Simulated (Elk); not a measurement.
# VRu: energy over the lowest against total spin moment, fitted and tested on a withheld row

System: VRu, 1 V and 1 Ru in the cell, space group P4/mmm. Cell as run: a = 2.944, b = 2.944, c = 3.126 Å, angles 90.0, 90.0, 90.0°, 2 atoms. From the study “E(M) of VRu”.

Method: PBEsol; all-electron APW+lo (Elk 11.2.3 (patched build)). Settings shared by all rows: 8×8×8 k-mesh, RK_max 7, smearing width 0.136057 eV. Only the total moment is held, so opposed site moments can hide at small totals; the field's energy is not in the curve.

Results; the value marked ? is withheld:

```tsv
total spin moment (μB a cell)	energy over the lowest (meV a cell)
0	0.0
0.15001	0.7
0.30002	2.8
0.45	7.8
0.6	15.3
0.75	27.9
0.9	46.5
1.05	76.0
1.2	?
```

Choose a law, fit it, and give the withheld energy over the lowest (total spin moment = 1.2 μB a cell).

**Law.** Time reversal makes the energy at fixed moment even in the moment, so it is expanded as a Landau series in M². In symbols, E = c0 + c2 M² + c4 M⁴ + c6 M⁶, with energy over the lowest in meV a cell.

**Fit.** Least squares on 8 rows gives c0 = -0.12729, c2 = 33.606, c4 = 23.687 and c6 = 7.642.

```tsv
total spin moment (μB a cell)	computed	fit	computed − fit
0	0.0	-0.13	0.13
0.15001	0.7	0.64	0.06
0.30002	2.8	3.10	-0.30
0.45	7.8	7.71	0.09
0.6	15.3	15.40	-0.10
0.75	27.9	27.63	0.27
0.9	46.5	46.70	-0.20
1.05	76.0	75.96	0.04
```

Its quadratic term is positive, which makes M = 0 a minimum of the fitted curve.

**Prediction.** At total spin moment = 1.2 μB a cell the law predicts 120.20 meV a cell. The computed value is 120.7 meV a cell, 0.50 above the prediction (0.4 % of it). The row lies beyond the fitted rows, so this is an extrapolation. The miss is 2.9 times the rms residual of the fit, 0.17.

Measured cost of this study's runs, whether or not they are used above (Elk, PBEsol, LAPW, spin-polarised, VRu, 2 atoms, k-mesh 8×8×8): 10 runs, 20 s to 5.9 min each, on 2 threads of Arm Neoverse V2, shared host.

[Logs and program files are shortened in this print: banners, set-up blocks, solver, clock and traceback lines can be left out without a mark of their own.]

[Logs are printed without paths, hosts, clocks, repeated set-up lines and the standing remarks that a program may print on its own settings, such as how far it seeks lower states.]

[Hosts, paths, dates, database ids (printed as entryN), source tags and the programs' standing remarks are cut or masked in the printed files.]

[Where a cell is said to come from a database of computed structures, the database is the Materials Project.]
